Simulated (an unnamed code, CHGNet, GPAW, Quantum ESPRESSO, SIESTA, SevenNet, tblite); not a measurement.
## P3N5 (Imm2) (96 atoms): runs against a plane-wave reference

The cell holds 96 atoms: 36 P and 60 N. Its edges and angles: a = 7.839 Å, b = 12.872 Å, c = 8.801 Å, α = 90.0°, β = 90.0°, γ = 90.0°. It derives from P3N5 (Imm2), repeated 3×1×2. P3N5, space group Imm2, structure from the Crystallography Open Database, 3 x 1 x 2 conventional cells; positions as listed. Then every atom was moved at random, 0.02 Å r.m.s. a Cartesian component.

Geometry: as built.

The reference, a calculation:

* method: Kohn-Sham DFT, PBE, PAW, plane waves (unnamed code); cutoff 420 eV, Γ point, fermi-dirac smearing of 0.05 eV; PAW set soft_2
* r.m.s. force component: 1.296 eV/Å
* longest force: 3.88 eV/Å
* pressure: 7.615 GPa
* gap (highest filled to lowest empty level): 2.546 eV
* SCF cycles: 7
* time: 11 s on 4 threads of Arm Neoverse V2, shared host
* CPU time: 42 s

Runs, in no order:
A. tblite GFN2-xTB: GFN2-xTB tight binding, diagonalisation
B. GPAW PBE, LCAO sz(dzp), h 0.18 Å: Kohn-Sham DFT, PBE, PAW, atomic orbitals (sz(dzp))
C. GPAW PBE, grid h 0.2 Å: Kohn-Sham DFT, PBE, PAW, finite differences on a real-space grid
D. QE PBE, sssp-1.3.0-efficiency, 60/480 Ry: Kohn-Sham DFT, PBE, SSSP efficiency 1.3.0 pseudopotentials, plane waves
E. GPAW PBE, LCAO dzp, h 0.18 Å: Kohn-Sham DFT, PBE, PAW, atomic orbitals (dzp)

Q: Order them from the smallest to the largest r.m.s. force difference.

D, C, E, A, B.

| run | Δ force, r.m.s. (meV/Å) | share of r.m.s. force (%) |
| --- | --- | --- |
| D. QE PBE, sssp-1.3.0-efficiency, 60/480 Ry | 27.6 | 2.13 |
| C. GPAW PBE, grid h 0.2 Å | 114 | 8.8 |
| E. GPAW PBE, LCAO dzp, h 0.18 Å | 300 | 23.1 |
| A. tblite GFN2-xTB | 627 | 48.4 |
| B. GPAW PBE, LCAO sz(dzp), h 0.18 Å | 1569 | 121 |

Periodic xTB results under one method name differ between programs and library versions. The electronic-structure runs sample only Γ, in a cell whose shortest periodic width is 8 Å.

[Hosts, paths, dates, database ids (printed as entryN), source tags and the programs' standing remarks are cut or masked in the printed files.]

[This study's Quantum ESPRESSO runs used version 7.5.]
